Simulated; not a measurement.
# The vacancy V_Mg in MgO (Fm-3m) at charge −1, part 2 of 2

One charge state (−1) of a vacancy in MgO (Fm-3m), run in a cell of 54 host atoms with 1 Mg taken out.

Plane-wave PAW DFT, r2SCAN; relaxation and single points of a defect supercell at fixed charge in a uniform background.

So far: The structure; Relaxing the atoms, r2SCAN.

### 2. Relaxing the atoms, r2SCAN (continued)

Level of this step: plane-wave PAW DFT, r2SCAN; relaxation of all atoms of a defect supercell at fixed charge in a uniform background; PAW set soft_1.

The steps of the relaxation:

```
step  energy less that of the first step (eV)  largest force component (eV/Å)
   1                                   0.0000                          2.1061
   2                                  -1.6498                          0.9246
   3                                  -1.9761                          0.3591
   4                                  -1.9927                          0.1270
   5                                  -1.9949                          0.0533
   6                                  -1.9962                          0.0118
```

The atoms that moved most (Å, from the sites as typed, ahead of the random displacement, the mean shift of all atoms taken out):

```
atom      dx      dy      dz  length
 O50  -0.001   0.004   0.159   0.159
 O28   0.004  -0.006  -0.158   0.158
 O32   0.003  -0.158  -0.004   0.158
 O46  -0.004   0.156   0.005   0.156
 O34   0.145  -0.003  -0.002   0.145
 O44  -0.145   0.003   0.002   0.145
Mg33   0.001   0.051   0.053   0.073
Mg15  -0.001  -0.054  -0.049   0.073
```

The largest force component ends at 0.0118 eV/Å, within the tolerance of 0.02 eV/Å. The energy fell by 2.00 eV, counted from the randomly displaced start.

The atoms nearest to the centre after the run:

```
atom  distance (Å)
 O34         2.311
 O44         2.313
 O32         2.321
 O28         2.322
 O46         2.326
 O50         2.329
Mg33         2.986
Mg21         2.990
Mg35         2.991
Mg15         2.996
Mg37         2.996
Mg13         2.996
 Mg9         2.998
Mg47         3.002
Mg39         3.005
Mg49         3.005
```

### 3. Single point on the relaxed structure

Defect states can disperse in a cell of this size, so the energy is taken again at a 2×2×2 shifted mesh, on the relaxed structure. This run also reports how far each state near the gap is spread, and the spin density at the nuclei.

The sampling is now a 2×2×2 shifted mesh.

qm1_M1.point/input.yaml reads:

```yaml
crystal:
  checkpoint: "../qm1_M1.relax.run"
  host: checkpoint
total_charge: -1
basis:
  ecutwfc: 500
  xc_grid: 2
hamiltonian:
  xc: r2scan
  pseudopotentials: { kind: paw, paw: { folder: soft_1 } }
kpoints:
  mp_grid: { grid: [2, 2, 2], shift: [0.5, 0.5, 0.5] }
magnetization:
  spin_polarized: true
  initial_magnetization: 1
  spin_locking: { lock_magnetization: hard }
scf:
  occupations: { method: fermi_dirac, width: 0.01 }
  max_iter: 60
output:
  forces: true
  eigenvalues: true
  charged_corrections:
    epsilon: 3.24
    static_epsilon: 10.37
    defect_position: [0.666667, 0.666667, 0.333333]
  eigenstates: { localisation: true }
  populations: true
  efg: {}
checkpoint:
  read: "../qm1_M1.relax.run"
  write: "../qm1_M1.point.run"
  compress: false
  write_wavefunctions: false
  write_every: 100000
```

Launch:

```console
$ dft run input.yaml --threads 4 --pin off --max-ram 7536MiB --backend cpu --events-out ev --progress --plain --runs-dir out
```

Numbers of over 12 decimals in the logs are rounded to 6 here.

The program printed:

```text
[...]
crystal.checkpoint: the structure is that of <dir>, a `relax` run, at its step 6: its result, under r2scan at a charge of -1 e; 53 atoms read, 0 with a starting moment; crystal.structure_sha256 for this input is
[...]
Crystal: 53 atoms, lattice volume = 549.397 Å³
Basis set: ecut = 500 eV, 13851 PW (Γ), exchange–correlation on 144×144×144 points (8 copies of the dense FFT grid, shifted against one another)
Bands: 265, of which v1, the nominal top of the filled ones, is band 212 counted from 1 (211 counted from 0)
Symmetry: 1 space group operations
[...]
k-points: 4 of 8 (time reversal used)
[...]
Stability of the state it starts from, as read at its close in the collinear treatment: not read, because the mixer in use, unlike msr1, does not test its closes by its own steps (another_mixer); its run was given moments
Starting moments: Σ|m| = 1 μB on 53 of 53 sites; this step starts from the density that it was given
[...]
SCF iter   1: F=—  HF=-65510.966330 eV  |F-HF|=—  |Δ(HF+E_count)|=         —  Δρ=3.83e-3 (↑1.00e-3 ↓3.83e-3)  dr2=7.13e-2  dr2_τ=1.12e-3  dr2_m=1.79e-2  M=1.000 μB ∫|m|=1.168 μB  β_m=1.20  ethr=1.67e-5  ⟨swp⟩=7.2  Hψ=12953  notcnv=0  defer=3
[...]
spin=Collinear: Kerker preconditioning applied to the charge; magnetization (m = ρ↑ − ρ↓) channel mixes plain (no charge-response kernel on spin).
SCF iter   2: F=—  HF=-65510.969661 eV  |F-HF|=—  |Δ(HF+E_count)|=   3.33e-3  Δρ=2.33e-3 (↑1.43e-3 ↓2.33e-3)  dr2=6.74e-2  dr2_τ=2.58e-4  dr2_m=1.42e-3  M=1.000 μB ∫|m|=1.164 μB  β_m=1.20  ethr=1.67e-5  ⟨swp⟩=3.9  Hψ=3352  notcnv=0  defer=1  κ⁻¹=1.0e0(r=1)
[...]
SCF iter  18: F=-65510.967434 eV  HF=-65510.967434 eV  |F-HF|=9.97e-10  |Δ(HF+E_count)|=   2.91e-9  Δρ=5.42e-7 (↑2.84e-7 ↓5.42e-7)  dr2=3.02e-9  dr2_τ=5.05e-11  dr2_m=2.53e-10  M=1.000 μB ∫|m|=1.155 μB  ethr=2.20e-12  ⟨swp⟩=2.1  Hψ=3775  notcnv=0
SCF 1 converged in 18 iterations: F = -65510.967434 eV  dr2 = 3.02e-9
[...]
this state was not tested for a lower state beside it, because the mixer in use, unlike msr1, does not test its closes by its own steps (another_mixer; see scf.mixing.algorithm and scf.lower_state_search)
SCF converged after 18 iterations
Magnetization: 1.0000 μB (212.0000 up, 211.0000 down)
Absolute magnetization: 1.1544 μB (∫|ρ↑−ρ↓|, with the PAW one-centre terms)
[...]
Per-site moments (μB) at R_I (Å): [(0.000235488, 0.831377), (0.036415, 0.890947), (-0.000326023, 0.890416), [... 50 left out ...]
Free energy (F): -65510.967434 eV
[...]
Internal energy: -65510.961733 eV  (E = F + TS)
E sigma→0 (E₀):  -65510.964583 eV
Entropy (-TS):   -0.005701 eV (-0.108 meV/atom)
Fermi energy:    6.390686 (↑ 8.946833, ↓ 6.390686) eV
[...]
--- Forces (eV/Å), atoms counted from 1 ---
  atom   1  Mg    -0.03149118     0.06518814     0.10681871
  atom   2  O     -0.03873244     0.00588120     0.01194413
  [... 12 atoms left out ...]
  atom  15  Mg    -0.00171682     0.09194129     0.06000736
  [... 5 atoms left out ...]
  atom  21  Mg     0.07262602    -0.01572566    -0.01126619
  [... 6 atoms left out ...]
  atom  28  O     -0.01964752     0.07538336     0.11182742
  [... 3 atoms left out ...]
  atom  32  O     -0.01914964     0.10212558     0.06831780
  atom  33  Mg     0.00032413    -0.07465473    -0.08397683
  atom  34  O     -0.04667929     0.01548852     0.01566296
  atom  35  Mg     0.05751465    -0.00969604    -0.01839024
  [... 8 atoms left out ...]
  atom  44  O      0.04756975    -0.02454531    -0.00432028
  [... 1 atom left out ...]
  atom  46  O      0.02886793    -0.09907701    -0.07292091
  [... 3 atoms left out ...]
  atom  50  O      0.00762688    -0.06755214    -0.11396589
  [... 3 atoms left out ...]
  max |Σ_I F_I| component: 1.44e-2 eV/Å
--- PAW observables at the nuclei: V_zz in 10²¹ V/m², potentials from the cell's mean, atoms counted from 1 ---
  [... 28 lines on atoms farther from the defect left out ...]
  atom  15  Mg V_zz =    -0.430728   η = 0.2308   by run symmetry: allowed
            electrostatic potential = -1103.701418 V   contact ρ = 7811.188820 e/Å³   contact ρ_s (e/Å³): all electrons -0.031464, valence -0.030488
  [... 10 lines on atoms farther from the defect left out ...]
  atom  21  Mg V_zz =    -0.387917   η = 0.3762   by run symmetry: allowed
[...]
atom  28  O  V_zz =    -0.901390   η = 0.6845   by run symmetry: allowed
[...]
atom  32  O  V_zz =    -0.946972   η = 0.4718   by run symmetry: allowed
[...]
atom  33  Mg V_zz =    -0.437401   η = 0.2123   by run symmetry: allowed
[...]
atom  34  O  V_zz =    +1.277639   η = 0.5473   by run symmetry: allowed
[...]
atom  35  Mg V_zz =    -0.398365   η = 0.3035   by run symmetry: allowed
[...]
atom  44  O  V_zz =    +1.313245   η = 0.5320   by run symmetry: allowed
[...]
atom  46  O  V_zz =    -0.879122   η = 0.8304   by run symmetry: allowed
[...]
atom  50  O  V_zz =    -0.986018   η = 0.3821   by run symmetry: allowed
[...]
--- Charged-cell corrections in eV (Makov–Payne, q = -1.000 e, ε = 3.240 of the electrons, 10.370 with the ions) ---
[...]
E_corr1          = +0.783648  (monopole, q²α_M/2εL)
  F Makov-Payne    = n/a  (the rows are of the electrons' constant alone; dft place-levels tells what screens the charge)
[...]
--- Band table (eV; the first three rows and the last of 8) ---
[...]
[... further k-points left out ...]
--- Löwdin populations: 53 sites ---
  site symbol       q [e]    m [muB]
     0     Mg      8.4501    -0.0024
     1      O      7.3907     0.0392
  [... 12 atoms left out ...]
    14     Mg      8.4433    -0.0021
  [... 5 atoms left out ...]
    20     Mg      8.4430    -0.0024
  [... 6 atoms left out ...]
    27      O      7.3647     0.1014
  [... 3 atoms left out ...]
    31      O      7.3705     0.0921
    32     Mg      8.4433    -0.0021
    33      O      7.3459     0.1309
    34     Mg      8.4429    -0.0024
  [... 8 atoms left out ...]
    43      O      7.3447     0.1328
  [... 1 atom left out ...]
    45      O      7.3611     0.1070
  [... 3 atoms left out ...]
    49      O      7.3727     0.0887
  [... 3 atoms left out ...]
  spilling = 0.008987 (of n_electrons = 423.000000)
```

Elapsed: 3.6 min, on 4 threads of Arm Neoverse V1, shared host; peak memory 4.1 GiB.

Reading the cycles: dr2 is the Hartree energy of the density residual (eV), the measure of convergence; HF is the Harris–Foulkes estimate of the energy, which meets the free energy F at convergence.

Under r2SCAN at a 2×2×2 shifted mesh the largest force component on this structure is 0.11 eV/Å, so it isn't at rest in these settings.

From eigenstates.tsv, first k-point; energies on the run's zero. The participation number counts the atoms that a state is spread over, of 53; bands count from 0.

```
spin  band  energy (eV)  occupation  participation  largest share on  share
down   205        5.977        1.00           24.2               O22   0.07
down   206        5.985        1.00           22.6               O10   0.10
down   207        6.059        1.00           15.1               O34   0.10
down   208        6.335        1.00            9.9               O50   0.17
down   209        6.365        0.93            9.7               O34   0.20
down   210        6.395        0.40           17.6               O28   0.12
down   211        6.431        0.02           15.7               O44   0.14
down   212       11.657        0.00           52.7                O6   0.02
down   213       13.600        0.00           51.7               O30   0.02
down   214       14.323        0.00           48.3                O6   0.04
down   215       14.401        0.00           47.6               O48   0.03
  up   206        5.913        1.00           19.5               O10   0.12
  up   207        5.925        1.00           19.9               O50   0.10
  up   208        6.056        1.00           14.1               O34   0.15
  up   209        6.095        1.00           12.1               O50   0.14
  up   210        6.237        1.00           27.1               O34   0.06
  up   211        6.253        1.00           26.5               O50   0.07
  up   212       11.639        0.00           52.7                O6   0.02
  up   213       13.583        0.00           51.8               O30   0.02
  up   214       14.299        0.00           48.6                O6   0.04
  up   215       14.381        0.00           47.8               O48   0.03
  up   216       14.385        0.00           47.8               O10   0.03
```

Valence electrons by atom (Löwdin), nearest atoms first, with the excess over far atoms of the same element, which can also hold differences between inequivalent host sites (the log counts sites from 0):

```
atom  distance from the centre (Å)  electrons  excess
 O34                          2.31      7.346  -0.052
 O44                          2.31      7.345  -0.053
 O32                          2.32      7.370  -0.027
 O28                          2.32      7.365  -0.033
 O46                          2.33      7.361  -0.037
 O50                          2.33      7.373  -0.025
Mg33                          2.99      8.443  -0.006
Mg21                          2.99      8.443  -0.006
```

The largest moments in the atoms' spheres: O44 0.12, O34 0.12, O46 0.09, O28 0.09, O32 0.08, O50 0.08 μB.

Contact couplings A = (2/3) μ0 ge μB gN μN ρs / (2S h), for each element's most abundant magnetic isotope:

```
atom  isotope  distance from the centre (Å)  contact spin density (e/Å³)  A (MHz)
 O44      17O                          2.31                        0.120    -10.8
 O34      17O                          2.31                        0.119    -10.6
 O46      17O                          2.33                       0.0913     -8.2
 O28      17O                          2.32                       0.0855     -7.7
 O32      17O                          2.32                       0.0773     -6.9
 O50      17O                          2.33                       0.0735     -6.6
  O4      17O                          4.84                       0.0341     -3.1
 O12      17O                          4.84                       0.0324     -2.9
  O2      17O                          4.84                       0.0290     -2.6
 O18      17O                          4.84                       0.0270     -2.4
```

From the caveats of place-levels on the r2SCAN run of this state at a 2×2×2 shifted mesh, each cut to its opening words:

- charge −1 (1 μB): it parts from the run at its places by a charge that spreads by about 3.6 Å along one vector (1.3 Å or more is wide), by its potential at epsilon 3.24, taken [...]
- charge −1 (1 μB): its alignment with the host at atomic sites is doubtful: the cell is too small to show whether the defect's potential has decayed: take a larger one
- charge −1 (1 μB): flagged: stability check not made

### 4. Results

| Property | Result |
| --- | --- |
| charge | −1 |
| total moment | 1.00 μB, locked in the input |
| energy gained in the first finished relaxation of this state as set up | 2.00 eV, from the randomly displaced start |
| largest displacement from the ideal sites | 0.16 Å |
| atoms nearest to the centre | O 2.31, O 2.31, O 2.32, O 2.32, O 2.33, O 2.33 Å |
| correction by place-levels, image charge and alignment (r2SCAN) | 0.62 eV |
| states at the filling edge | filled in part |
| largest moment in an atom's sphere | 0.12 μB on O44; 1 other comes within a tenth of that |

At charge −1 the cell relaxes by 2.00 eV from its start (a figure that depends in part on that start) in its first finished relaxation; after the last one (r2SCAN) atoms stand up to 0.16 Å from the ideal sites. place-levels (r2SCAN) holds charge −1 at 1 μB, and puts (0/−1) at 0.30 eV and (−1/−2) at 0.72 eV above the valence top, with a gap of 4.82 eV. The energy fell by 1.996 eV from the randomly displaced start; against the sites as typed, O50 ends farthest off, by 0.16 Å, once the mean shift is taken out. Against a neutral run at the same places, place-levels reads the difference in charge as wide (3.63 Å where it is widest against the cell, wide from 1.30 Å); the carrier so read can be that of either run. Under r2SCAN at a 2×2×2 shifted mesh, some levels at the filling edge are filled in part, under a smearing of 0.01 eV. What this leaves open: r2SCAN makes the gap too small and tends to spread out bound carriers; force components of up to 0.11 eV/Å remain in a run at the final settings.

[Logs are printed without paths, hosts, clocks, repeated set-up lines and the standing remarks that a program may print on its own settings, such as how far it seeks lower states.]

[Hosts, paths, dates, database ids (printed as entryN), source tags and the programs' standing remarks are cut or masked in the printed files.]

[A defect's name tells the site on which it was built; relaxed atoms can leave that site.]

[For some hosts the program warned that the k-mesh of the response run may be too coarse for force constants and the static dielectric constant; such warnings are not shown here.]
